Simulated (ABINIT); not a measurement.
# Absorbed share of ultraviolet light in a 10 nm CaO film: ray sum and interference

The share of light that a thin film absorbs sets its heating and any photocurrent, and it is needed to read a transmission measurement. For CaO in the rock-salt structure we ask how much a 10 nm film absorbs just above its computed direct edge, and whether following rays is good enough. The crystal is cubic, so a single complex dielectric function ε serves for every polarisation.

## From the dielectric function to the absorbed share

A plane wave $e^{i(2\pi Nz/\lambda-\omega t)}$ satisfies Maxwell's equations in a non-magnetic medium if $N^2=\varepsilon$. With $N=n+i\kappa$ and $\varepsilon=\varepsilon_1+i\varepsilon_2$,

$$n^2-\kappa^2=\varepsilon_1,\qquad 2n\kappa=\varepsilon_2,\qquad n=\sqrt{\frac{|\varepsilon|+\varepsilon_1}{2}}.$$

The intensity goes as the square of the field and decays as $e^{-\alpha z}$, with $\alpha=4\pi\kappa/\lambda$. Continuity of the tangential fields at a flat face gives, at normal incidence,

$$R=\left|\frac{N_1-N_2}{N_1+N_2}\right|^2 .$$

**Ray sum.** Let $\tau=e^{-\alpha d}$ be the transmission of one pass. A share $1-R_1$ enters the film, and the first pass absorbs $1-\tau$ of it. The back face returns $R_2\tau$, of which the second pass again absorbs $1-\tau$. Each further round trip multiplies the intensity by $R_1R_2\tau^2$, so the geometric series gives

$$A=\frac{(1-R_1)(1-\tau)(1+R_2\tau)}{1-R_1R_2\tau^2}.$$

The approximation is that intensities are added, so the phases of the waves are dropped. The substrate is transparent, and its far side is left out.

**Coating.** A lossless layer of index $n_c$ and thickness $d_c=\lambda/4n_c$ reverses the sign of the wave that makes a round trip in it. Summing the reflections on a thick medium of index $N$ gives

$$r=\frac{N-n_c^2}{N+n_c^2}.$$

For weak absorption this vanishes at $n_c=\sqrt n$.

**Amplitude sum.** If amplitudes are added instead, the same series gives Airy's formula,

$$r=\frac{r_1+r_2p}{1+r_1r_2p},\qquad p=e^{4\pi iNd/\lambda},\qquad T=\frac{n_s|t_1t_2|^2|p|}{|1+r_1r_2p|^2},$$

with $t_1=1+r_1$ and $t_2=1+r_2$. The absorbed share is then $1-|r|^2-T$.

## The film in numbers

The cell was measured by diffraction; the starting structure came from the Crystallography Open Database. The dielectric function is computed from independent electrons in PBE bands.

| quantity | symbol | value | unit | origin |
| --- | --- | --- | --- | --- |
| origin of the cell | $\text{cell}$ | measured (diffraction) | – | structure |
| k-point mesh of the calculation | $\mathbf{k}$ | 12×12×12 | – | setting of the run |
| Lorentzian broadening of the spectrum | $\eta$ | 0.05 | eV | setting of the run |
| least direct gap | $E_g^{dir}$ | 4.036 | eV | computed [1] |
| photon energy | $E$ | 4.565 | eV | chosen condition |
| ε₁ at that energy | $\varepsilon_1$ | 5.696 | – | computed [2] |
| ε₂ at that energy | $\varepsilon_2$ | 2.156 | – | computed [2] |
| film thickness | $d$ | 10 | nm | chosen condition |
| refractive index of the substrate | $n_s$ | 1.76 | – | chosen condition |

[1] Computed: ABINIT 10.8.3, DFT, PBE, plane waves with norm-conserving potentials (PseudoDojo), scalar-relativistic, ground state, bands on a dense mesh and velocity matrix elements.

[2] Computed: ABINIT 10.8.3, DFT, PBE, plane waves with norm-conserving potentials (PseudoDojo), scalar-relativistic, independent-particle linear optical response without local fields.

Constants: $hc$ = 1239.8 eV nm.

The wavelength in vacuum is

$$\lambda=\frac{hc}{E}=\frac{1239.8\ \text{eV nm}}{4.565\ \text{eV}}=271.6\ \text{nm}.$$

The optical constants follow from

$$|\varepsilon|=\sqrt{5.696^2+2.156^2}=6.090,$$

$$n=\sqrt{\frac{6.090+5.696}{2}}=2.428,\qquad \kappa=\frac{2.156}{2\times2.428}=0.4440.$$

With $10^7$ nm in a centimetre,

$$\alpha=\frac{4\pi\times0.4440}{271.6\ \text{nm}}\times10^7\ \frac{\text{nm}}{\text{cm}}=2.05\times10^5\ \text{cm}^{-1}.$$

The absorption depth $1/\alpha$ is about 49 nm, several times the film thickness. One pass transmits

$$\tau=\exp\left(-2.05\times10^5\times10\times10^{-7}\right)=0.815.$$

The two faces reflect

$$R_1=\frac{(2.428-1)^2+0.4440^2}{(2.428+1)^2+0.4440^2}=\frac{2.236}{11.95}=0.187,$$

$$R_2=\frac{(2.428-1.760)^2+0.4440^2}{(2.428+1.760)^2+0.4440^2}=\frac{0.6434}{17.74}=0.0363.$$

A single pass absorbs

$$A_1=(1-0.187)(1-0.815)=0.150,$$

and all passes together absorb

$$A=\frac{(1-0.187)(1-0.815)(1+0.0363\times0.815)}{1-0.187\times0.0363\times0.815^2}=\frac{0.1549}{0.9955}=0.156.$$

The coating for the front face has

$$n_c=\sqrt{2.428}=1.56,\qquad d_c=\frac{271.6\ \text{nm}}{4\times1.56}=43.5\ \text{nm}.$$

Because κ is not zero, this layer leaves a reflectivity of about $(\kappa/2n)^2$, just under one per cent, on a thick crystal. On the thin film, light returning from the back face also remains, so the coating does not cancel the reflection of the whole film.

For the amplitude sum we need the optical thickness in half wavelengths:

$$\frac{2nd}{\lambda}=\frac{2\times2.428\times10}{271.6}=0.179.$$

The factor $p$ has modulus τ and phase $2\pi\times0.179$ radians. The complex quotients are worked by multiplying above and below by the conjugate of the denominator. In the last row of the table the two columns hold $R$ and $T$, not real and imaginary parts.

amplitudes for the coherent sum: r = (r₁ + r₂p)/(1 + r₁r₂p), with R = ∣r∣², T = n_s∣t₁t₂∣²∣p∣/∣1 + r₁r₂p∣², t₁ = 1 + r₁, t₂ = 1 + r₂ (from n, κ, d and λ above):

| quantity | real part | imaginary part |
| --- | --- | --- |
| r₁ = (1 − N)/(1 + N) | −0.426 | −0.0743 |
| r₂ = (N − n_s)/(N + n_s) | 0.169 | 0.0881 |
| p = exp(4πiNd/λ) | 0.352 | 0.734 |
| R and T of the film | 0.187 | 0.639 |

| step | symbol | value | unit |
| --- | --- | --- | --- |
| wavelength | $\lambda$ | 271.6 | nm |
| modulus of ε | $∣\varepsilon∣$ | 6.090 | – |
| refractive index | $n$ | 2.428 | – |
| extinction coefficient | $\kappa$ | 0.4440 | – |
| absorption coefficient | $\alpha$ | 2.05×10⁵ | 1/cm |
| transmission of one pass | $\tau$ | 0.815 | – |
| reflectivity of the front face | $R_1$ | 0.187 | – |
| reflectivity of the back face | $R_2$ | 0.0363 | – |
| absorbed share, single pass | $A_1$ | 0.150 | – |
| absorbed share, all passes added as intensities | $A$ | 0.156 | – |
| index of the ideal coating | $n_c$ | 1.56 | – |
| its thickness | $d_c$ | 43.5 | nm |
| optical thickness of the film in half wavelengths | $2nd/\lambda$ | 0.179 | – |

## What interference changes

The reference is the exact amplitude solution for the same smooth film with the same optical constants. It tests the ray sum alone, not the constants.

| quantity | this estimate | held against | unit | estimate less reference |
| --- | --- | --- | --- | --- |
| absorbed share, all passes | 0.156 | 0.175 (a) | – | −0.0190 (−10.9 %) |
| absorbed share, single pass | 0.150 | 0.175 (a) | – | −0.0250 (−14.3 %) |
| front-face reflectivity, against the reflectance of the whole film | 0.187 | 0.187 (a) | – | 0 (+0.0 %) |

(a) Exact coherent solution for the same film (Airy's formula with the complex index).

The rounded $R$ and $T$ in the table of amplitudes reproduce the reference of 0.175 to within one unit in its last digit. The ray sum is low by 0.0190, about a tenth. Counting the later passes added only 0.006 to the single-pass value, so the phases matter more here than the extra passes.

The tabulated amplitudes show why. Inside the film, the backward wave divided by the forward wave is $r_2$ at the back face and $r_2p$ at the front. The real part of this ratio is 0.169 at the back and falls to nearly zero at the front. The two waves therefore reinforce each other's electric field through almost the whole film, and absorption follows the square of that field. This interference term adds roughly 0.02 to 0.03 to the absorbed share; the denominator of Airy's formula takes back about 0.006. In a thicker film the term can change sign.

The equality of the front-face reflectivity and the film's reflectance is accidental. The back face does send light out, but at this thickness its interference with the front reflection offsets the added intensity.

Adding intensities is proper when the optical thickness exceeds the coherence length of the light, or varies across the spot by more than a quarter wavelength. A smooth 10 nm film meets neither condition, even under broadband light. Following rays therefore serves here only as an estimate, good to about a tenth; the absorbed share of the computed film is the 0.175 of the amplitude sum.

## How far this describes real CaO

The photon lies only 0.529 eV above the computed direct gap of 4.036 eV. PBE usually places the gap of a wide-gap oxide too low by considerably more than that, so this photon falls below the direct edge of the real crystal. A pure CaO film would be nearly transparent at this wavelength, and the absorbed shares above belong to the computed crystal. The real refractive index should also be lower, because the strong transitions lie further away; the ideal coating index would fall with its square root.

Moving the photon above the real edge would not rescue the same constants. Excitons, absent from the independent-particle spectrum, reshape the absorption there, and ε₂ close to an edge also depends on the k-point mesh and the broadening. Phonon-assisted absorption across an indirect gap is left out too, but it is normally far too weak to matter in a film this thin.

A neighbouring quantity is the transmittance of a series of smooth films of increasing thickness. Its average decay would test κ, and the spacing of its fringes, half a wavelength inside the film, would test $n$. Such a series would therefore check the optical constants, which the comparison above cannot do.

Measured cost of this study's runs, whether or not they are used above (ABINIT, PBE, CaO, 2 atoms, k-mesh 12×12×12, cutoff 90 Ry), on shared hosts:

| run | hardware | wall time |
| --- | --- | --- |
| SCF | 4 MPI ranks of AMD EPYC 7R43 (Zen 3) | 64 s |
| optical spectrum | 4 threads of AMD EPYC 7R43 (Zen 3) | 1.2 s |

Each time is that of one step. Some steps read the files of earlier runs, which need not all be listed here.
